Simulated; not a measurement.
**Charge state +1 of Al_Si in SiC (P6_3mc)**

One charge state (+1) of a substitutional impurity in SiC (P6_3mc), run in a cell of 108 host atoms with 1 Si taken out and 1 Al put in.

Calculated with an electronic-structure code; plane-wave PAW DFT, r2SCAN and HSE06; relaxation and single points of a defect supercell at fixed charge in a uniform background.

## Step 1: The starting structure

The cell holds 108 atoms: 53 Si, 54 C and 1 Al. Its edges and angles: a = 9.236 Å, b = 9.236 Å, c = 15.108 Å, α = 90.0°, β = 90.0°, γ = 120.0°. It derives from SiC (space group P6_3mc). Nearest the centre at fractional (0.667, 0.667, 0.500): Al101 at 0.00 Å, C71 at 1.89 Å, C107 at 1.89 Å, C59 at 1.89 Å, C104 at 1.89 Å, Si77 at 3.08 Å, Si53 at 3.08 Å, Si5 at 3.08 Å. The cell carries charge +1.

Screening for the image-charge correction: ε∞ = (7.09, 7.09, 7.35), ε0 = (10.43, 10.43, 10.95), computed on the host (DFPT, PBEsol, on the r2SCAN cell), and a cell off the functional's own equilibrium shifts the ionic part.

The cell's shortest repeat is 9.2 Å.

## Step 2: Geometry, r2SCAN

Random displacements of about 0.05 Å break the site symmetry at the start, so that the relaxation can reach a distorted minimum if there is one. Forces are taken at one point at (¼, ¼, ¼). The cell holds 1 electron fewer than the neutral one, with a uniform background that keeps it neutral on the whole.

Input file qp1.relax/input.yaml:

```yaml
crystal:
  lattice:
    - [3.07866498, 0.0, 0.0]
    - [-1.53933249, 2.66620208, 0.0]
    - [0.0, 0.0, 15.1078644]
  atoms:
    - { symbol: Si, position: [0.333333, 0.666667, 0.832985] }
    - { symbol: Si, position: [0.666667, 0.333333, 0.332985] }
    - { symbol: Si, position: [0.666667, 0.333333, 0.666501] }
    - { symbol: Si, position: [0.333333, 0.666667, 0.166501] }
    - { symbol: Si, position: [0.0, 0.0, 0.499722] }
    - { symbol: Si, position: [0.0, 0.0, 0.999722] }
    - { symbol: C, position: [0.0, 0.0, 0.874367] }
    - { symbol: C, position: [0.0, 0.0, 0.374367] }
    - { symbol: C, position: [0.333333, 0.666667, 0.707997] }
    - { symbol: C, position: [0.666667, 0.333333, 0.207997] }
    - { symbol: C, position: [0.666667, 0.333333, 0.541528] }
    - { symbol: C, position: [0.333333, 0.666667, 0.041528] }
  supercell: [3, 3, 1]
  defects: [{ substitution: { at: 100, symbol: Al } }]
total_charge: 1
basis:
  ecutwfc: 500
  xc_grid: 2
hamiltonian:
  xc: r2scan
  pseudopotentials: { kind: paw, paw: { folder: soft_1 } }
kpoints:
  mp_grid: { grid: [1, 1, 1], shift: [0.25, 0.25, 0.25] }
scf:
  occupations: { method: fixed }
  max_iter: 60
output:
  forces: true
  charged_corrections:
    epsilon: [7.09, 7.09, 7.35]
    static_epsilon: [10.43, 10.43, 10.95]
    defect_position: [0.666667, 0.666667, 0.499722]
relax:
  f_tol: 0.02
  max_steps: 60
  random_displacement: { amplitude: 0.05, seed: 4909 }
checkpoint:
  write: "../qp1.relax.run"
  compress: false
  write_wavefunctions: true
  write_every: 100000
```

Launch:

```
$ dft run input.yaml --threads 8 --pin off --max-ram 18841MiB --backend cpu --events-out ev --progress --plain --runs-dir out
```

Numbers of over 12 decimals in the logs are rounded to 6 here.

Output:

```text
[... repeated set-up lines and file paths are left out, and long positions are rounded to six places ...]
Engine: dft, aarch64-unknown-linux-gnu
Pseudopotentials: kind: paw
Pseudopotential: Si, paw, valence charge 4, recommended cutoff 500 eV (meta_gga), soft_1/Si.paw
Pseudopotential: C, paw, valence charge 4, recommended cutoff 500 eV (meta_gga), soft_1/C.paw
Pseudopotential: Al, paw, valence charge 3, recommended cutoff 500 eV (meta_gga), soft_1/Al.paw
Functional definition: r2SCAN
  parameter k0 = 0.174
  parameter k1 = 0.065
  parameter a1 = 4.9479
  exchange = r2scan_x(k0 = k0, k1 = k1, a1 = a1)
  correlation = r2scan_c
Crystal: 108 atoms, lattice volume = 1116.095 Å³
Basis set: ecut = 500 eV, 28399 PW (Γ), exchange–correlation on 144×144×240 points (8 copies of the dense FFT grid, shifted against one another)
Bands: 323, of which v1, the nominal top of the filled ones, is band 215 counted from 1 (214 counted from 0)
Symmetry: 1 space group operations
k-points: 1
Non-local potential: Si, projectors of the file, l = 0: 2, l = 1: 2, l = 2: 1
Non-local potential: C, projectors of the file, l = 0: 2, l = 1: 2, l = 2: 1
Non-local potential: Al, projectors of the file, l = 0: 2, l = 1: 2, l = 2: 1
PAW form: soft (Blöchl's): semilocal exchange-correlation on the pseudo side does not see the compensation charge
PAW frozen core: Si, regenerated for the run's functional (the file was generated under x = pbe(κ = 0.804, μ = 0.219515), c = pbe(β = 0.066725))
PAW frozen core: C, regenerated for the run's functional (the file was generated under x = pbe(κ = 0.804, μ = 0.219515), c = pbe(β = 0.066725))
PAW frozen core: Al, regenerated for the run's functional (the file was generated under x = pbe(κ = 0.804, μ = 0.219515), c = pbe(β = 0.066725))
PAW one-centre angular grid: Si, 302 points (default); XC on 160 Gauss nodes
PAW one-centre angular grid: C, 302 points (default); XC on 219 of its mesh's 2255 points in the sphere
PAW one-centre angular grid: Al, 302 points (default); XC on 160 Gauss nodes
Initial density: superposition of atomic densities (chi_scale 0.1, normalization cell, long waves kept (reshape's long-wave potential 0.05 eV rms))
Initial wavefunctions: pseudopotential atomic-orbital guess
Functional: x = r2scan, c = r2scan; τ floored in thin density (d = 2e-4 eV/Å³)
SCF iter   1: F=—  HF=-48100.035501 eV  |F-HF|=—  |Δ(HF+E_count)|=         —  Δρ=1.33e-1  dr2=2.45e2  dr2_τ=2.73e1  ethr=3.10e-3  ⟨swp⟩=5.0  Hψ=1106  notcnv=0  defer=105
preconditioner: auto → Resta (q_TF=auto, 2.327 Å⁻¹)  ε∞=3.9  [insulator: Δε(μ)=0.086 eV  Ē_g=13.632 eV  n_scr=244 (ndim 8)  ℏωp=23.0 eV  f_vac=0.000  ε∞_Penn≈3.9]
SCF iter   2: F=—  HF=-48038.897868 eV  |F-HF|=—  |Δ(HF+E_count)|=    6.11e1  Δρ=4.89e-2  dr2=2.56e1  dr2_τ=2.80e0  ethr=3.10e-3  ⟨swp⟩=3.0  Hψ=675  notcnv=0  defer=103
SCF iter   3: F=—  HF=-48040.517313 eV  |F-HF|=—  |Δ(HF+E_count)|=    1.62e0  Δρ=1.97e-2  dr2=4.61e0  dr2_τ=1.49e-1  ethr=3.10e-3  ⟨swp⟩=3.0  Hψ=430  notcnv=0  defer=105
SCF iter   4: F=—  HF=-48041.292655 eV  |F-HF|=—  |Δ(HF+E_count)|=   7.75e-1  Δρ=1.06e-2  dr2=5.15e0  dr2_τ=1.21e-1  ethr=1.07e-3  ⟨swp⟩=4.0  Hψ=397  notcnv=0  defer=106
SCF iter   5: F=—  HF=-48040.868643 eV  |F-HF|=—  |Δ(HF+E_count)|=   4.24e-1  Δρ=3.68e-3  dr2=3.26e-1  dr2_τ=1.34e-2  ethr=1.07e-3  ⟨swp⟩=2.0  Hψ=334  notcnv=0  defer=105
SCF iter   6: F=—  HF=-48040.828523 eV  |F-HF|=—  |Δ(HF+E_count)|=   4.01e-2  Δρ=1.83e-3  dr2=4.12e-2  dr2_τ=8.61e-4  ethr=7.59e-5  ⟨swp⟩=4.0  Hψ=406  notcnv=0  defer=106
SCF iter   7: F=—  HF=-48040.825769 eV  |F-HF|=—  |Δ(HF+E_count)|=   2.75e-3  Δρ=8.42e-4  dr2=2.19e-2  dr2_τ=6.35e-4  ethr=9.57e-6  ⟨swp⟩=3.0  Hψ=389  notcnv=0  defer=106
SCF iter   8: F=—  HF=-48040.824476 eV  |F-HF|=—  |Δ(HF+E_count)|=   1.29e-3  Δρ=2.89e-4  dr2=2.22e-3  dr2_τ=1.01e-4  ethr=5.10e-6  ⟨swp⟩=2.0  Hψ=295  notcnv=0  defer=106
SCF iter   9: F=—  HF=-48040.823943 eV  |F-HF|=—  |Δ(HF+E_count)|=   5.33e-4  Δρ=1.23e-4  dr2=2.77e-4  dr2_τ=1.28e-5  ethr=5.15e-7  ⟨swp⟩=3.0  Hψ=525  notcnv=0  defer=106
SCF iter  10: F=—  HF=-48040.823915 eV  |F-HF|=—  |Δ(HF+E_count)|=   2.88e-5  Δρ=4.55e-5  dr2=2.73e-5  dr2_τ=1.73e-6  ethr=6.43e-8  ⟨swp⟩=2.0  Hψ=385  notcnv=0  defer=106
SCF iter  11: F=-48040.823913 eV  HF=-48040.823915 eV  |F-HF|=1.88e-6  |Δ(HF+E_count)|=   8.62e-8  Δρ=1.22e-5  dr2=2.89e-6  dr2_τ=2.26e-7  ethr=2.33e-9  ⟨swp⟩=4.0  Hψ=939  notcnv=0
SCF 1 converged in 11 iterations: F = -48040.823913 eV  dr2 = 2.89e-6
  greatest PAW one-centre occupation: 0.674 electrons in one spin orbital (limit 2), on the C atom at site 70 (counted from 0), in its partial waves of l = 0
relax step   1: F+E_penalty+E_count = -48040.82391282 eV  Δ(F+E_penalty+E_count) = +0.000e0 eV  max|allowed force component| = 2.949e0 eV/Å  Δτ_max = 0.0000 Å  (11 SCF iters, dr2 threshold 1.00e-5 eV, accepted)
[... the SCF cycles and remarks between the steps are left out from here to the last step ...]
relax step   2: F+E_penalty+E_count = -48043.77404529 eV  Δ(F+E_penalty+E_count) = -2.950e0 eV  max|allowed force component| = 1.463e0 eV/Å  Δτ_max = 0.0983 Å  (7 SCF iters, dr2 threshold 1.00e-4 eV, accepted)
relax step   3: F+E_penalty+E_count = -48044.81954007 eV  Δ(F+E_penalty+E_count) = -1.045e0 eV  max|allowed force component| = 2.312e-1 eV/Å  Δτ_max = 0.0595 Å  (7 SCF iters, dr2 threshold 1.00e-4 eV, accepted)
relax step   4: F+E_penalty+E_count = -48044.82458273 eV  Δ(F+E_penalty+E_count) = -5.043e-3 eV  max|allowed force component| = 1.456e-1 eV/Å  Δτ_max = 0.0176 Å  (6 SCF iters, dr2 threshold 3.34e-6 eV, accepted)
relax step   5: F+E_penalty+E_count = -48044.82784868 eV  Δ(F+E_penalty+E_count) = -3.266e-3 eV  max|allowed force component| = 2.040e-2 eV/Å  Δτ_max = 0.0099 Å  (7 SCF iters, dr2 threshold 1.33e-6 eV, accepted)
SCF iter   1: F=—  HF=-48044.828512 eV  |F-HF|=—  |Δ(HF+E_count)|=         —  Δρ=1.18e-4  dr2=2.44e-4  dr2_τ=8.78e-5  ethr=2.92e-7  ⟨swp⟩=4.0  Hψ=600  notcnv=0  defer=106
SCF iter   2: F=—  HF=-48044.828498 eV  |F-HF|=—  |Δ(HF+E_count)|=   1.35e-5  Δρ=6.82e-5  dr2=1.85e-4  dr2_τ=5.43e-6  ethr=5.66e-8  ⟨swp⟩=3.0  Hψ=494  notcnv=0  defer=103
SCF iter   3: F=—  HF=-48044.828453 eV  |F-HF|=—  |Δ(HF+E_count)|=   4.46e-5  Δρ=5.00e-5  dr2=7.50e-5  dr2_τ=1.72e-6  ethr=4.31e-8  ⟨swp⟩=2.0  Hψ=255  notcnv=0  defer=102
SCF iter   4: F=—  HF=-48044.828041 eV  |F-HF|=—  |Δ(HF+E_count)|=   4.12e-4  Δρ=2.13e-5  dr2=1.04e-5  dr2_τ=1.55e-7  ethr=1.74e-8  ⟨swp⟩=1.0  Hψ=221  notcnv=0  defer=102
SCF iter   5: F=—  HF=-48044.828040 eV  |F-HF|=—  |Δ(HF+E_count)|=   6.05e-7  Δρ=6.06e-6  dr2=4.78e-7  dr2_τ=2.13e-8  ethr=2.41e-9  ⟨swp⟩=3.0  Hψ=402  notcnv=0  defer=102
SCF iter   6: F=-48044.828040 eV  HF=-48044.828040 eV  |F-HF|=1.13e-8  |Δ(HF+E_count)|=   5.57e-8  Δρ=2.20e-6  dr2=3.93e-8  dr2_τ=1.90e-9  ethr=2.33e-11  ⟨swp⟩=3.0  Hψ=972  notcnv=0
SCF 6 converged in 6 iterations: F = -48044.828040 eV  dr2 = 3.93e-8
relax step   6: F+E_penalty+E_count = -48044.82804049 eV  Δ(F+E_penalty+E_count) = -1.918e-4 eV  max|allowed force component| = 9.372e-3 eV/Å  Δτ_max = 0.0012 Å  (6 SCF iters, accepted)
NSCF: frozen V_eff on 1 k-points
the band table was solved once a step of the walk had ended and its energy, with any forces and stress, was formed, with the checks that follow a solve (1722 applications of the Hamiltonian). They found nothing against the state; [...]
iter 1 solved again at ethr=9.16e-12 eV; its pass at ethr=3.10e-3 eV (dr2=3.94e-8 eV) is discarded
SCF iter   1: F=—  HF=-48044.828040 eV  |F-HF|=—  |Δ(HF+E_count)|=         —  Δρ=2.20e-6  dr2=3.93e-8  dr2_τ=1.89e-9  ethr=9.16e-12  ⟨swp⟩=1.0  Hψ=898  notcnv=0
SCF iter   2: F=-48044.828040 eV  HF=-48044.828040 eV  |F-HF|=5.91e-9  |Δ(HF+E_count)|=   9.92e-9  Δρ=1.33e-6  dr2=1.42e-8  dr2_τ=2.84e-10  ethr=9.15e-12  ⟨swp⟩=3.0  Hψ=665  notcnv=0
SCF 7 converged in 2 iterations: F = -48044.828040 eV  dr2 = 1.42e-8
NSCF: frozen V_eff on 1 k-points
the band table was solved once a step of the walk had ended and its energy, with any forces and stress, was formed, with the checks that follow a solve (1047 applications of the Hamiltonian). They found nothing against the state; [...]
SCF converged after 2 iterations
Free energy (F): -48044.828040 eV
Harris-Foulkes:  -48044.828040 eV  (|F-HF|=5.91e-9)
Internal energy: -48044.828040 eV  (E = F + TS)
E sigma→0 (E₀):  -48044.828040 eV
Fermi energy:    9.046429 eV
--- Per-component energies (eV) ---
  E_band       = 1346.378524
  E_kinetic    = 7170.505660
  E_local      = -5144.960873  (includes V_loc(G=0)·N_el)
  E_nonlocal   = 2368.003929
  E_hartree    = 1744.934043
  E_xc         = -5448.634507
  E_vxc        = -6326.103729  (∫ρ·V_xc dr)
  E_paw        = -33430.137178  (= ΣΔE_a)
  E_vpaw       = -505.401911  (= ΣTr[D̂ρ^β])
  E_aug_tail   = 0.000787  (compensation charges beyond the density's cutoff)
  E_vtau       = 294.466677  (kinetic-family band-sum trace: ∫τ·v_τ [+ j·A + Jᵃ·Aᵃ] dr)
  E_ewald      = -15299.091048
  E_core_change = -5.448852  (= ΣΔE_core)
  E_smearing   = -0.000000  (= −TS)
  E_closure    = 0.000000  (closes the sum)
  E_deformation_potential = 18.079271  (in the stress; not in F)
  Σ components = -48044.828040   (vs F -48044.828040, Δ=0.00e0)
--- Forces (eV/Å), atoms counted from 1 ---
  atom   1  Si     0.00062809    -0.00036642     0.00110939
  atom   2  Si     0.00083606     0.00164600    -0.00241917
  [... 2 atoms left out ...]
  atom   5  Si     0.00220750    -0.00205410    -0.00238540
  [... 47 atoms left out ...]
  atom  53  Si     0.00398840     0.00122767    -0.00168921
  [... 5 atoms left out ...]
  atom  59  C     -0.00263992    -0.00211729     0.00533289
  [... 5 atoms left out ...]
  atom  65  Si    -0.00241167    -0.00366056    -0.00580364
  [... 5 atoms left out ...]
  atom  71  C      0.00062822     0.00211885     0.00705385
  [... 5 atoms left out ...]
  atom  77  Si     0.00184702     0.00085489    -0.00555561
  [... 11 atoms left out ...]
  atom  89  Si     0.00234934     0.00194387    -0.00424474
  [... 11 atoms left out ...]
  atom 101  Al    -0.00030409    -0.00094535    -0.00997435
  [... 2 atoms left out ...]
  atom 104  C      0.00231282     0.00165111     0.00853226
  [... 2 atoms left out ...]
  atom 107  C      0.00086076     0.00401237     0.00468100
  [... 1 atom left out ...]
  max |Σ_I F_I| component: 6.24e-2 eV/Å
--- Charged-cell corrections in eV (Makov–Payne, q = +1.000 e, ε = [10.430, 10.430, 10.950]) ---
  F (periodic)     = -48044.828040  (uncorrected; the corrections below are reported, never added to it)
  E_corr1          = +0.166523  (monopole, q²α_M/2ε̄L, of the cell on which ε is isotropic)
  F Makov-Payne    = -48044.661518  (F + E_corr1; no measured alignment; for a localised charge, not one spread in a band: unchecked)
  no potential alignment in this run, which stands beside a crystal: run the host's input off dft write-host-input, and read the two finished runs by dft place-levels (neither reads a slab, a wire or a sheet, whose cell leaves a vacuum)
--- Band table (eV) ---
  k-point 0: bands = ["-6.4584", "-6.1727", "-5.9933", "-5.9447", [... 315 left out ...] "18.0970", "18.1206", "18.1429", "18.1607"]
--- Relaxed structure (6 steps of the walk, 6 accepted, 0 SCFs on fresh bases) ---
  F+E_penalty+E_count = -48044.82804049 eV   max|allowed force component| = 9.372e-3 eV/Å
  atoms:
    - { symbol: Si, position: [0.112246, 0.220973, 0.832861] }
    - { symbol: Si, position: [0.221239, 0.113263, 0.332834] }
    [... 2 atoms left out ...]
    - { symbol: Si, position: [-0.000436, 0.000148, 0.499857] }
    [... 47 atoms left out ...]
    - { symbol: Si, position: [0.333458, 0.333779, 0.500012] }
    [... 5 atoms left out ...]
    - { symbol: C, position: [0.549458, 0.437322, 0.543174] }
    [... 5 atoms left out ...]
    - { symbol: Si, position: [0.332060, 0.667528, 0.499240] }
    [... 5 atoms left out ...]
    - { symbol: C, position: [0.548379, 0.785131, 0.542968] }
    [... 5 atoms left out ...]
    - { symbol: Si, position: [0.665051, 0.001265, 0.499394] }
    [... 11 atoms left out ...]
    - { symbol: Si, position: [0.664221, 0.334361, 0.500002] }
    [... 11 atoms left out ...]
    - { symbol: Al, position: [0.666106, 0.666606, 0.499191] }
    [... 2 atoms left out ...]
    - { symbol: C, position: [0.665245, 0.669860, 0.367665] }
    [... 2 atoms left out ...]
    - { symbol: C, position: [0.897115, 0.784337, 0.543226] }
    [... 1 atom left out ...]
```

Wall time 96 s (8 threads of Arm Neoverse V2, shared host); peak memory 3.1 GiB; 12 min of CPU time.

Step by step:

| step | energy less that of the first step (eV) | largest force component (eV/Å) |
| --- | --- | --- |
| 1 | 0.0000 | 2.9486 |
| 2 | -2.9501 | 1.4631 |
| 3 | -3.9956 | 0.2312 |
| 4 | -4.0007 | 0.1456 |
| 5 | -4.0039 | 0.0204 |
| 6 | -4.0041 | 0.0094 |

The atoms that moved most (Å, from the sites as typed, ahead of the random displacement, the mean shift of all atoms taken out):

| atom | dx | dy | dz | length |
| --- | --- | --- | --- | --- |
| C71 | -0.098 | 0.056 | 0.025 | 0.115 |
| C104 | -0.025 | 0.023 | -0.098 | 0.104 |
| C107 | 0.048 | 0.050 | 0.029 | 0.075 |
| C59 | -0.021 | -0.059 | 0.028 | 0.069 |
| C92 | -0.023 | 0.018 | 0.000 | 0.029 |
| C80 | -0.022 | 0.018 | -0.004 | 0.029 |
| C43 | 0.023 | -0.015 | 0.008 | 0.029 |
| C32 | -0.021 | 0.018 | -0.002 | 0.028 |

The largest force component ends at 0.0094 eV/Å, within the tolerance of 0.02 eV/Å. The energy fell by 4.00 eV, counted from the randomly displaced start.

Neighbours of Al101 at the end:

| atom | distance (Å) |
| --- | --- |
| C59 | 1.951 |
| C107 | 1.964 |
| C104 | 1.987 |
| C71 | 2.002 |
| Si89 | 3.060 |
| Si29 | 3.062 |
| Si50 | 3.071 |
| Si53 | 3.073 |
| Si63 | 3.076 |
| Si5 | 3.080 |
| Si98 | 3.080 |
| Si65 | 3.090 |
| Si51 | 3.093 |
| Si77 | 3.096 |
| Si99 | 3.097 |
| Si62 | 3.099 |

(Part 1 of 2 ends here.)

[Logs are printed without paths, hosts, clocks, repeated set-up lines and the standing remarks that a program may print on its own settings, such as how far it seeks lower states.]

[Hosts, paths, dates, database ids (printed as entryN), source tags and the programs' standing remarks are cut or masked in the printed files.]

[A defect's name tells the site on which it was built; relaxed atoms can leave that site.]

[For some hosts the program warned that the k-mesh of the response run may be too coarse for force constants and the static dielectric constant; such warnings are not shown here.]
